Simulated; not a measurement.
**B_i (void) in SiC (P6_3mc), charge +2**

Aim: the structure, spin and electronic states of B_i (void) in SiC (P6_3mc) with charge +2. The model is a cell of 108 host atoms with 1 B put in.

Program: an electronic-structure code. Level of theory: plane-wave PAW DFT, r2SCAN; relaxation and single points of a defect supercell at fixed charge in a uniform background. Results are calculated unless marked as measured.

### 1. Set-up

The cell holds 109 atoms: 54 Si, 54 C and 1 B. Its edges and angles: a = 9.236 Å, b = 9.236 Å, c = 15.108 Å, α = 90.0°, β = 90.0°, γ = 120.0°. It derives from SiC (space group P6_3mc). Nearest the centre at fractional (0.111, 0.222, 0.437): B109 at 0.00 Å, Si5 at 2.01 Å, Si53 at 2.01 Å, Si17 at 2.01 Å, C8 at 2.01 Å, C56 at 2.01 Å, C20 at 2.01 Å, Si74 at 2.37 Å. The cell carries charge +2.

The host's dielectric constants go in as inputs: (7.09, 7.09, 7.35) for the electrons alone, (10.43, 10.43, 10.95) with the ions, computed on the host (DFPT, PBEsol, on the r2SCAN cell), and a cell off the functional's own equilibrium shifts the ionic part.

The cell's shortest repeat is 9.2 Å.

The run is spin-polarised, with the moment locked to 1 μB.

### 2. Relaxing the atoms, r2SCAN

Each atom starts 0.05 Å or so off its site in a random direction: a symmetric start keeps its symmetry, and would miss off-centre moves and Jahn–Teller distortions. Forces are taken at one point at (¼, ¼, ¼). The cell holds 2 electrons fewer than the neutral one, with a uniform background that keeps it neutral on the whole. The electron count is odd, so at least one spin is unpaired; this run locks the moment at 1 μB.

File qp2_M1.relax/input.yaml:

```yaml
crystal:
  lattice:
    - [9.23599493, 0.0, 0.0]
    - [-4.61799746, 7.99860624, 0.0]
    - [0.0, 0.0, 15.1078644]
  atoms:
    - { symbol: Si, position: [0.11111111, 0.22222222, 0.8329854] }
    - { symbol: Si, position: [0.22222222, 0.11111111, 0.3329854] }
    - { symbol: Si, position: [0.22222222, 0.11111111, 0.66650102] }
    - { symbol: Si, position: [0.11111111, 0.22222222, 0.16650102] }
    - { symbol: Si, position: [0.0, 0.0, 0.49972248] }
[... 2 atom lines left out ...]
    - { symbol: C, position: [0.0, 0.0, 0.37436694] }
    - { symbol: C, position: [0.11111111, 0.22222222, 0.70799668] }
    - { symbol: C, position: [0.22222222, 0.11111111, 0.20799668] }
    - { symbol: C, position: [0.22222222, 0.11111111, 0.54152848] }
[... 2 atom lines left out ...]
    - { symbol: Si, position: [0.22222222, 0.44444444, 0.3329854] }
    - { symbol: Si, position: [0.22222222, 0.44444444, 0.66650102] }
[... 1 atom line left out ...]
    - { symbol: Si, position: [0.0, 0.33333333, 0.49972248] }
[... 2 atom lines left out ...]
    - { symbol: C, position: [0.0, 0.33333333, 0.37436694] }
[... 1 atom line left out ...]
    - { symbol: C, position: [0.22222222, 0.44444444, 0.20799668] }
    - { symbol: C, position: [0.22222222, 0.44444444, 0.54152848] }
[... 2 atom lines left out ...]
    - { symbol: Si, position: [0.22222222, 0.77777778, 0.3329854] }
[... 2 atom lines left out ...]
    - { symbol: Si, position: [0.0, 0.66666667, 0.49972248] }
[... 2 atom lines left out ...]
    - { symbol: C, position: [0.0, 0.66666667, 0.37436694] }
[... 2 atom lines left out ...]
    - { symbol: C, position: [0.22222222, 0.77777778, 0.54152848] }
[... 2 atom lines left out ...]
    - { symbol: Si, position: [0.55555556, 0.11111111, 0.3329854] }
[... 2 atom lines left out ...]
    - { symbol: Si, position: [0.33333333, 0.0, 0.49972248] }
[... 2 atom lines left out ...]
    - { symbol: C, position: [0.33333333, 0.0, 0.37436694] }
[... 2 atom lines left out ...]
    - { symbol: C, position: [0.55555556, 0.11111111, 0.54152848] }
[... 2 atom lines left out ...]
    - { symbol: Si, position: [0.55555556, 0.44444444, 0.3329854] }
[... 2 atom lines left out ...]
    - { symbol: Si, position: [0.33333333, 0.33333333, 0.49972248] }
[... 2 atom lines left out ...]
    - { symbol: C, position: [0.33333333, 0.33333333, 0.37436694] }
[... 2 atom lines left out ...]
    - { symbol: C, position: [0.55555556, 0.44444444, 0.54152848] }
[... 2 atom lines left out ...]
    - { symbol: Si, position: [0.55555556, 0.77777778, 0.3329854] }
[... 2 atom lines left out ...]
    - { symbol: Si, position: [0.33333333, 0.66666667, 0.49972248] }
[... 2 atom lines left out ...]
    - { symbol: C, position: [0.33333333, 0.66666667, 0.37436694] }
[... 2 atom lines left out ...]
    - { symbol: C, position: [0.55555556, 0.77777778, 0.54152848] }
[... 2 atom lines left out ...]
    - { symbol: Si, position: [0.88888889, 0.11111111, 0.3329854] }
    - { symbol: Si, position: [0.88888889, 0.11111111, 0.66650102] }
[... 1 atom line left out ...]
    - { symbol: Si, position: [0.66666667, 0.0, 0.49972248] }
[... 2 atom lines left out ...]
    - { symbol: C, position: [0.66666667, 0.0, 0.37436694] }
[... 1 atom line left out ...]
    - { symbol: C, position: [0.88888889, 0.11111111, 0.20799668] }
    - { symbol: C, position: [0.88888889, 0.11111111, 0.54152848] }
[... 2 atom lines left out ...]
    - { symbol: Si, position: [0.88888889, 0.44444444, 0.3329854] }
[... 2 atom lines left out ...]
    - { symbol: Si, position: [0.66666667, 0.33333333, 0.49972248] }
[... 2 atom lines left out ...]
    - { symbol: C, position: [0.66666667, 0.33333333, 0.37436694] }
[... 2 atom lines left out ...]
    - { symbol: C, position: [0.88888889, 0.44444444, 0.54152848] }
[... 2 atom lines left out ...]
    - { symbol: Si, position: [0.88888889, 0.77777778, 0.3329854] }
[... 2 atom lines left out ...]
    - { symbol: Si, position: [0.66666667, 0.66666667, 0.49972248] }
[... 2 atom lines left out ...]
    - { symbol: C, position: [0.66666667, 0.66666667, 0.37436694] }
[... 2 atom lines left out ...]
    - { symbol: C, position: [0.88888889, 0.77777778, 0.54152848] }
[... 1 atom line left out ...]
    - { symbol: B, position: [0.111111, 0.222222, 0.437048] }
  host:
    repeats: [3, 3, 1]
    atoms:
      - { symbol: Si, position: [0.33333333, 0.66666667, 0.8329854] }
      - { symbol: Si, position: [0.66666667, 0.33333333, 0.3329854] }
      # ... 10 more atoms of the perfect host
total_charge: 2
basis:
  ecutwfc: 500
  xc_grid: 2
hamiltonian:
  xc: r2scan
  pseudopotentials: { kind: paw, paw: { folder: soft_1 } }
kpoints:
  mp_grid: { grid: [1, 1, 1], shift: [0.25, 0.25, 0.25] }
magnetization:
  spin_polarized: true
  initial_magnetization: 1
  spin_locking: { lock_magnetization: hard }
scf:
  occupations: { method: fixed }
  max_iter: 80
output:
  forces: true
  charged_corrections:
    epsilon: [7.09, 7.09, 7.35]
    static_epsilon: [10.43, 10.43, 10.95]
    defect_position: [0.111111, 0.222222, 0.437048]
relax:
  f_tol: 0.02
  max_steps: 80
  random_displacement: { amplitude: 0.05, seed: 583 }
checkpoint:
  write: "../qp2_M1.relax.run"
  compress: false
  write_wavefunctions: true
  write_every: 100000
```

Command:

```console
> dft run input.yaml --threads 4 --pin off --max-ram 15073MiB --backend cpu --events-out ev --progress --plain --runs-dir out
```

Numbers of over 12 decimals in the logs are rounded to 6 here.

Output:

```text
[... repeated set-up lines and file paths are left out, and long positions are rounded to six places ...]
Warning: This run holds its total moment fixed (magnetization.spin_locking.lock_magnetization: hard) and mixes its density by anderson or broyden (scf.mixing.algorithm, typed or taken by auto). [...]
Engine: dft, aarch64-unknown-linux-gnu
Pseudopotentials: kind: paw
Pseudopotential: Si, paw, valence charge 4, recommended cutoff 500 eV (meta_gga), soft_1/Si.paw
Pseudopotential: C, paw, valence charge 4, recommended cutoff 500 eV (meta_gga), soft_1/C.paw
Pseudopotential: B, paw, valence charge 3, recommended cutoff 500 eV (meta_gga), soft_1/B.paw
Functional definition: r2SCAN
  parameter k0 = 0.174
  parameter k1 = 0.065
  parameter a1 = 4.9479
  exchange = r2scan_x(k0 = k0, k1 = k1, a1 = a1)
  correlation = r2scan_c
Crystal: 109 atoms, lattice volume = 1116.095 Å³
Basis set: ecut = 500 eV, 28399 PW (Γ), exchange–correlation on 144×144×240 points (8 copies of the dense FFT grid, shifted against one another)
Bands: 326, of which v1, the nominal top of the filled ones, is band 217 counted from 1 (216 counted from 0)
Symmetry: 1 space group operations
k-points: 1
Non-local potential: Si, projectors of the file, l = 0: 2, l = 1: 2, l = 2: 1
Non-local potential: C, projectors of the file, l = 0: 2, l = 1: 2, l = 2: 1
Non-local potential: B, projectors of the file, l = 0: 2, l = 1: 2, l = 2: 1
PAW form: soft (Blöchl's): semilocal exchange-correlation on the pseudo side does not see the compensation charge
PAW frozen core: Si, regenerated for the run's functional (the file was generated under x = pbe(κ = 0.804, μ = 0.219515), c = pbe(β = 0.066725))
PAW frozen core: C, regenerated for the run's functional (the file was generated under x = pbe(κ = 0.804, μ = 0.219515), c = pbe(β = 0.066725))
PAW frozen core: B, regenerated for the run's functional (the file was generated under x = pbe(κ = 0.804, μ = 0.219515), c = pbe(β = 0.066725))
PAW one-centre angular grid: Si, 302 points (default); XC on 160 Gauss nodes
PAW one-centre angular grid: C, 302 points (default); XC on 219 of its mesh's 2255 points in the sphere
PAW one-centre angular grid: B, 302 points (default); XC on 223 of its mesh's 2233 points in the sphere
Initial density: superposition of atomic densities (chi_scale 0.1, normalization cell)
Starting moments: Σ|m| = 1 μB on 109 of 109 sites
Initial wavefunctions: pseudopotential atomic-orbital guess
Functional: x = r2scan, c = r2scan; τ floored in thin density (d = 2e-4 eV/Å³)
SCF iter   1: F=—  HF=-48377.399162 eV  |F-HF|=—  |Δ(HF+E_count)|=         —  Δρ=7.28e-2 (↑7.28e-2 ↓7.27e-2)  dr2=2.96e2  dr2_τ=7.48e0  dr2_m=9.13e-2  M=1.000 μB ∫|m|=1.014 μB  β_m=1.20  ethr=3.10e-3  ⟨swp⟩=5.0  Hψ=2234  notcnv=0  defer=214
preconditioner: auto → Resta (q_TF=auto, 2.330 Å⁻¹)  ε∞=3.8  [insulator: Δε(μ)=1.552 eV  Ē_g=13.704 eV  n_scr=244 (ndim 8)  ℏωp=23.1 eV  f_vac=0.000  ε∞_Penn≈3.8]
spin=Collinear: Resta preconditioning applied to the charge; magnetization (m = ρ↑ − ρ↓) channel mixes plain (no charge-response kernel on spin).
SCF iter   2: F=—  HF=-48318.918785 eV  |F-HF|=—  |Δ(HF+E_count)|=    5.85e1  Δρ=4.21e-2 (↑4.21e-2 ↓4.21e-2)  dr2=9.59e1  dr2_τ=4.05e-1  dr2_m=2.15e-3  M=1.000 μB ∫|m|=1.139 μB  β_m=1.20  ethr=3.10e-3  ⟨swp⟩=3.0  Hψ=1123  notcnv=0  defer=214  κ⁻¹=1.0e0(r=1)
SCF iter   3: F=—  HF=-48300.985200 eV  |F-HF|=—  |Δ(HF+E_count)|=    1.79e1  Δρ=1.59e-2 (↑1.58e-2 ↓1.59e-2)  dr2=8.04e0  dr2_τ=3.54e-2  dr2_m=2.62e-3  M=1.000 μB ∫|m|=1.223 μB  β_m=1.20  ethr=3.10e-3  ⟨swp⟩=3.0  Hψ=1014  notcnv=0  defer=214  κ⁻¹=6.0e-2(r=2)
SCF iter   4: F=—  HF=-48301.721336 eV  |F-HF|=—  |Δ(HF+E_count)|=   7.36e-1  Δρ=1.05e-2 (↑1.05e-2 ↓1.05e-2)  dr2=2.92e0  dr2_τ=1.51e-2  dr2_m=4.21e-4  M=1.000 μB ∫|m|=1.193 μB  β_m=1.20  ethr=1.86e-3  ⟨swp⟩=3.0  Hψ=942  notcnv=0  defer=215  κ⁻¹=4.0e-3(r=3)
SCF iter   5: F=—  HF=-48302.204493 eV  |F-HF|=—  |Δ(HF+E_count)|=   4.83e-1  Δρ=1.59e-3 (↑1.41e-3 ↓1.59e-3)  dr2=1.29e-1  dr2_τ=8.79e-4  dr2_m=1.32e-3  M=1.000 μB ∫|m|=1.168 μB  β_m=1.20  ethr=6.75e-4  ⟨swp⟩=3.5  Hψ=838  notcnv=0  defer=215  κ⁻¹=9.6e-5(r=4)
SCF iter   6: F=—  HF=-48302.203197 eV  |F-HF|=—  |Δ(HF+E_count)|=   1.30e-3  Δρ=7.86e-4 (↑7.86e-4 ↓7.64e-4)  dr2=2.53e-2  dr2_τ=1.87e-4  dr2_m=2.28e-4  M=1.000 μB ∫|m|=1.169 μB  β_m=1.20  ethr=2.98e-5  ⟨swp⟩=3.5  Hψ=893  notcnv=0  defer=215  κ⁻¹=8.1e-5(r=5)
SCF iter   7: F=—  HF=-48302.208687 eV  |F-HF|=—  |Δ(HF+E_count)|=   5.49e-3  Δρ=4.11e-4 (↑4.01e-4 ↓4.11e-4)  dr2=4.65e-3  dr2_τ=2.94e-5  dr2_m=5.36e-5  M=1.000 μB ∫|m|=1.167 μB  β_m=1.20  ethr=5.85e-6  ⟨swp⟩=3.0  Hψ=892  notcnv=0  defer=215  κ⁻¹=1.2e-5(r=6)
SCF iter   8: F=—  HF=-48302.209090 eV  |F-HF|=—  |Δ(HF+E_count)|=   4.03e-4  Δρ=2.66e-4 (↑2.61e-4 ↓2.66e-4)  dr2=1.72e-3  dr2_τ=1.06e-5  dr2_m=1.66e-5  M=1.000 μB ∫|m|=1.166 μB  β_m=1.20  ethr=1.08e-6  ⟨swp⟩=3.0  Hψ=990  notcnv=0  defer=215  κ⁻¹=4.8e-6(r=7)
SCF iter   9: F=—  HF=-48302.209875 eV  |F-HF|=—  |Δ(HF+E_count)|=   7.85e-4  Δρ=5.30e-5 (↑5.30e-5 ↓5.23e-5)  dr2=1.02e-4  dr2_τ=7.35e-7  dr2_m=2.52e-6  M=1.000 μB ∫|m|=1.167 μB  β_m=1.20  ethr=3.96e-7  ⟨swp⟩=2.5  Hψ=828  notcnv=0  defer=215  κ⁻¹=4.9e-7(r=8)
SCF iter  10: F=—  HF=-48302.209913 eV  |F-HF|=—  |Δ(HF+E_count)|=   3.85e-5  Δρ=2.09e-5 (↑2.03e-5 ↓2.09e-5)  dr2=1.44e-5  dr2_τ=8.44e-8  dr2_m=1.73e-7  M=1.000 μB ∫|m|=1.166 μB  β_m=1.20  ethr=2.35e-8  ⟨swp⟩=2.0  Hψ=881  notcnv=0  defer=215  κ⁻¹=2.0e-7(r=8)
SCF iter  11: F=—  HF=-48302.209909 eV  |F-HF|=—  |Δ(HF+E_count)|=   4.16e-6  Δρ=1.19e-5 (↑1.14e-5 ↓1.19e-5)  dr2=4.04e-6  dr2_τ=2.57e-8  dr2_m=5.29e-8  M=1.000 μB ∫|m|=1.166 μB  β_m=1.20  ethr=2.31e-9  ⟨swp⟩=4.0  Hψ=1689  notcnv=0  κ⁻¹=4.7e-7(r=8)
SCF iter  12: F=-48302.209908 eV  HF=-48302.209907 eV  |F-HF|=2.16e-7  |Δ(HF+E_count)|=   1.34e-6  Δρ=5.14e-6 (↑5.10e-6 ↓5.14e-6)  dr2=7.67e-7  dr2_τ=5.58e-9  dr2_m=1.34e-8  M=1.000 μB ∫|m|=1.166 μB  ethr=9.33e-10  ⟨swp⟩=3.5  Hψ=1688  notcnv=0
SCF 1 converged in 12 iterations: F = -48302.209908 eV  dr2 = 7.67e-7
  greatest PAW one-centre occupation: 0.676 electrons in one spin orbital (limit 2), on the C atom at site 82 (counted from 0), in its partial waves of l = 0
relax step   1: F+E_penalty+E_count = -48302.20990769 eV  Δ(F+E_penalty+E_count) = +0.000e0 eV  max|allowed force component| = 4.316e0 eV/Å  Δτ_max = 0.0000 Å  (12 SCF iters, dr2 threshold 1.00e-5 eV, accepted)
[... the SCF cycles and remarks between the steps are left out from here to the last step ...]
[...]
SCF iter   1: F=—  HF=-48309.045639 eV  |F-HF|=—  |Δ(HF+E_count)|=         —  Δρ=4.61e-5 (↑4.61e-5 ↓3.94e-5)  dr2=1.16e-4  dr2_τ=1.44e-5  dr2_m=2.14e-6  M=1.000 μB ∫|m|=1.205 μB  β_m=1.20  ethr=2.54e-7  ⟨swp⟩=4.5  Hψ=1240  notcnv=0  defer=215
SCF iter   2: F=—  HF=-48309.045636 eV  |F-HF|=—  |Δ(HF+E_count)|=   2.74e-6  Δρ=2.93e-5 (↑2.93e-5 ↓2.85e-5)  dr2=5.07e-5  dr2_τ=6.26e-8  dr2_m=6.87e-8  M=1.000 μB ∫|m|=1.205 μB  β_m=1.20  ethr=2.68e-8  ⟨swp⟩=2.0  Hψ=1012  notcnv=0  defer=211  κ⁻¹=1.0e0(r=1)
SCF iter   3: F=—  HF=-48309.045179 eV  |F-HF|=—  |Δ(HF+E_count)|=   4.57e-4  Δρ=1.39e-5 (↑1.36e-5 ↓1.39e-5)  dr2=8.71e-6  dr2_τ=1.91e-8  dr2_m=2.55e-8  M=1.000 μB ∫|m|=1.205 μB  β_m=1.20  ethr=1.17e-8  ⟨swp⟩=2.0  Hψ=872  notcnv=0  defer=210  κ⁻¹=1.8e-1(r=2)
SCF iter   4: F=—  HF=-48309.045178 eV  |F-HF|=—  |Δ(HF+E_count)|=   1.13e-6  Δρ=6.06e-6 (↑5.62e-6 ↓6.06e-6)  dr2=1.57e-6  dr2_τ=3.70e-9  dr2_m=8.16e-9  M=1.000 μB ∫|m|=1.205 μB  β_m=1.20  ethr=2.01e-9  ⟨swp⟩=2.5  Hψ=875  notcnv=0  defer=210  κ⁻¹=9.0e-3(r=3)
SCF iter   5: F=—  HF=-48309.045178 eV  |F-HF|=—  |Δ(HF+E_count)|=   7.10e-8  Δρ=2.11e-6 (↑2.09e-6 ↓2.11e-6)  dr2=1.51e-7  dr2_τ=1.14e-9  dr2_m=5.64e-9  M=1.000 μB ∫|m|=1.205 μB  β_m=1.20  ethr=3.62e-10  ⟨swp⟩=2.5  Hψ=876  notcnv=0  defer=210  κ⁻¹=1.7e-3(r=4)
SCF iter   6: F=—  HF=-48309.045178 eV  |F-HF|=—  |Δ(HF+E_count)|=   4.83e-8  Δρ=1.12e-6 (↑1.08e-6 ↓1.12e-6)  dr2=4.24e-8  dr2_τ=2.04e-10  dr2_m=7.45e-10  M=1.000 μB ∫|m|=1.205 μB  β_m=1.20  ethr=2.31e-11  ⟨swp⟩=4.0  Hψ=1731  notcnv=0  κ⁻¹=4.5e-4(r=5)
SCF iter   7: F=-48309.045178 eV  HF=-48309.045178 eV  |F-HF|=1.91e-9  |Δ(HF+E_count)|=   1.44e-8  Δρ=4.72e-7 (↑4.72e-7 ↓4.65e-7)  dr2=7.50e-9  dr2_τ=4.12e-11  dr2_m=1.70e-10  M=1.000 μB ∫|m|=1.205 μB  ethr=9.79e-12  ⟨swp⟩=3.5  Hψ=1527  notcnv=0
SCF 8 converged in 7 iterations: F = -48309.045178 eV  dr2 = 7.50e-9
relax step   8: F+E_penalty+E_count = -48309.04517806 eV  Δ(F+E_penalty+E_count) = -1.232e-4 eV  max|allowed force component| = 5.660e-3 eV/Å  Δτ_max = 0.0019 Å  (7 SCF iters, accepted)
NSCF: frozen V_eff on 1 k-points
the band table was solved once a step of the walk had ended and its energy, with any forces and stress, was formed, with the checks that follow a solve (3425 applications of the Hamiltonian). They found nothing against the state; [...]
iter 1 solved again at ethr=1.74e-12 eV; its pass at ethr=3.10e-3 eV (dr2=7.52e-9 eV) is discarded
SCF iter   1: F=—  HF=-48309.045178 eV  |F-HF|=—  |Δ(HF+E_count)|=         —  Δρ=4.72e-7 (↑4.72e-7 ↓4.65e-7)  dr2=7.49e-9  dr2_τ=4.11e-11  dr2_m=1.71e-10  M=1.000 μB ∫|m|=1.205 μB  β_m=1.20  ethr=1.74e-12  ⟨swp⟩=2.5  Hψ=2243  notcnv=0
SCF iter   2: F=-48309.045178 eV  HF=-48309.045178 eV  |F-HF|=1.24e-9  |Δ(HF+E_count)|=   1.90e-9  Δρ=3.39e-7 (↑3.39e-7 ↓3.38e-7)  dr2=4.00e-9  dr2_τ=1.79e-11  dr2_m=1.11e-11  M=1.000 μB ∫|m|=1.205 μB  ethr=1.73e-12  ⟨swp⟩=2.5  Hψ=1091  notcnv=0
SCF 9 converged in 2 iterations: F = -48309.045178 eV  dr2 = 4.00e-9
NSCF: frozen V_eff on 1 k-points
the band table was solved once a step of the walk had ended and its energy, with any forces and stress, was formed, with the checks that follow a solve (2123 applications of the Hamiltonian). They found nothing against the state; [...]
SCF converged after 2 iterations
Stability not checked: this state was not tested for a lower state beside it, because the mixer in use, unlike msr1, does not test its closes by its own steps (another_mixer; see scf.mixing.algorithm and scf.lower_state_search)
Magnetization: 1.0000 μB (217.0000 up, 216.0000 down)
Absolute magnetization: 1.2091 μB (∫|ρ↑−ρ↓|, with the PAW one-centre terms)
Spin contamination: 0.0071 ħ² per cell (⟨S²⟩ above its minimum at these occupations)
Per-site moments (μB) at R_I (Å): [(0.00016856, 0.775243), (0.000145957, 0.752640), (0.000342446, 0.774750), [... 106 left out ...]
Free energy (F): -48309.045178 eV
Harris-Foulkes:  -48309.045178 eV  (|F-HF|=1.24e-9)
Internal energy: -48309.045178 eV  (E = F + TS)
E sigma→0 (E₀):  -48309.045178 eV
Fermi energy:    10.257485 (↑ 10.257485, ↓ 9.270896) eV
--- Per-component energies (eV) ---
  E_band       = 1384.260032
  E_kinetic    = 7233.788330
  E_local      = -5152.604341  (includes V_loc(G=0)·N_el)
  E_nonlocal   = 2379.136411
  E_hartree    = 1755.249071
  E_xc         = -5491.022176
  E_vxc        = -6377.756393  (∫ρ·V_xc dr)
  E_paw        = -33552.080038  (= ΣΔE_a)
  E_vpaw       = -505.580613  (= ΣTr[D̂ρ^β])
  E_aug_tail   = 0.000800  (compensation charges beyond the density's cutoff)
  E_vtau       = 296.777768  (kinetic-family band-sum trace: ∫τ·v_τ [+ j·A + Jᵃ·Aᵃ] dr)
  E_ewald      = -15476.029616
  E_core_change = -5.483619  (= ΣΔE_core)
  E_smearing   = -0.000000  (= −TS)
  E_closure    = 0.000000  (closes the sum)
  E_deformation_potential = 36.406111  (in the stress; not in F)
  Σ components = -48309.045178   (vs F -48309.045178, Δ=0.00e0)
--- Forces (eV/Å), atoms counted from 1 ---
  atom   1  Si     0.00010224    -0.00054768     0.00081170
  atom   2  Si    -0.00524330     0.00340956     0.00551560
  [... 2 atoms left out ...]
  atom   5  Si     0.00094508    -0.00322128    -0.00235185
  [... 2 atoms left out ...]
  atom   8  C      0.00089108     0.00162942    -0.00115310
  [... 5 atoms left out ...]
  atom  14  Si     0.00322711    -0.00246433    -0.00042393
  [... 2 atoms left out ...]
  atom  17  Si    -0.00114972     0.00188536    -0.00176682
  [... 2 atoms left out ...]
  atom  20  C      0.00032478    -0.00120145    -0.00132712
  [... 32 atoms left out ...]
  atom  53  Si     0.00405003     0.00162023    -0.00180546
  [... 2 atoms left out ...]
  atom  56  C     -0.00326905    -0.00338814    -0.00011656
  [... 17 atoms left out ...]
  atom  74  Si     0.00364265    -0.00025430     0.00244497
  [... 34 atoms left out ...]
  atom 109  B      0.00002411     0.00500774    -0.00575209
  max |Σ_I F_I| component: 1.60e-2 eV/Å
--- Charged-cell corrections in eV (Makov–Payne, q = +2.000 e, ε = [10.430, 10.430, 10.950]) ---
  F (periodic)     = -48309.045178  (uncorrected; the corrections below are reported, never added to it)
  E_corr1          = +0.666091  (monopole, q²α_M/2ε̄L, of the cell on which ε is isotropic)
  F Makov-Payne    = -48308.379087  (F + E_corr1; no measured alignment; for a localised charge, not one spread in a band: unchecked)
  no potential alignment in this run, which stands beside a crystal: run the host's input off dft write-host-input, and read the two finished runs by dft place-levels (neither reads a slab, a wire or a sheet, whose cell leaves a vacuum)
--- Band table (eV) ---
  k-point 0 ↑: bands = ["-7.4617", "-6.3248", "-6.0263", "-6.0115", [... 318 left out ...] "18.1959", "18.2042", "18.2598", "18.2729"]
  k-point 0 ↓: bands = ["-7.3149", "-6.3087", "-6.0176", "-6.0008", [... 318 left out ...] "18.2078", "18.2153", "18.2715", "18.2904"]
--- Relaxed structure (8 steps of the walk, 8 accepted, 0 SCFs on fresh bases) ---
  F+E_penalty+E_count = -48309.04517806 eV   max|allowed force component| = 5.660e-3 eV/Å
  atoms:
    - { symbol: Si, position: [0.111550, 0.222005, 0.833845] }
    - { symbol: Si, position: [0.229701, 0.103854, 0.326856] }
    [... 2 atoms left out ...]
    - { symbol: Si, position: [0.000473, 0.002333, 0.505256] }
    [... 2 atoms left out ...]
    - { symbol: C, position: [0.006378, 0.014342, 0.376263] }
    [... 5 atoms left out ...]
    - { symbol: Si, position: [0.230576, 0.462010, 0.326686] }
    [... 2 atoms left out ...]
    - { symbol: Si, position: [0.000460, 0.333205, 0.505327] }
    [... 2 atoms left out ...]
    - { symbol: C, position: [0.006110, 0.327531, 0.376502] }
    [... 32 atoms left out ...]
    - { symbol: Si, position: [0.331317, 0.333223, 0.505237] }
    [... 2 atoms left out ...]
    - { symbol: C, position: [0.319243, 0.327238, 0.376211] }
    [... 17 atoms left out ...]
    - { symbol: Si, position: [0.871593, 0.103042, 0.326674] }
    [... 34 atoms left out ...]
    - { symbol: B, position: [0.110075, 0.223474, 0.392231] }
```

Elapsed: 9 min, on 4 threads of Arm Neoverse V2, shared host; peak memory 5.3 GiB.

[end of part 1 of 2]

[Logs are printed without paths, hosts, clocks, repeated set-up lines and the standing remarks that a program may print on its own settings, such as how far it seeks lower states.]

[Hosts, paths, dates, database ids (printed as entryN), source tags and the programs' standing remarks are cut or masked in the printed files.]

[A defect's name tells the site on which it was built; relaxed atoms can leave that site.]

[For some hosts the program warned that the k-mesh of the response run may be too coarse for force constants and the static dielectric constant; such warnings are not shown here.]
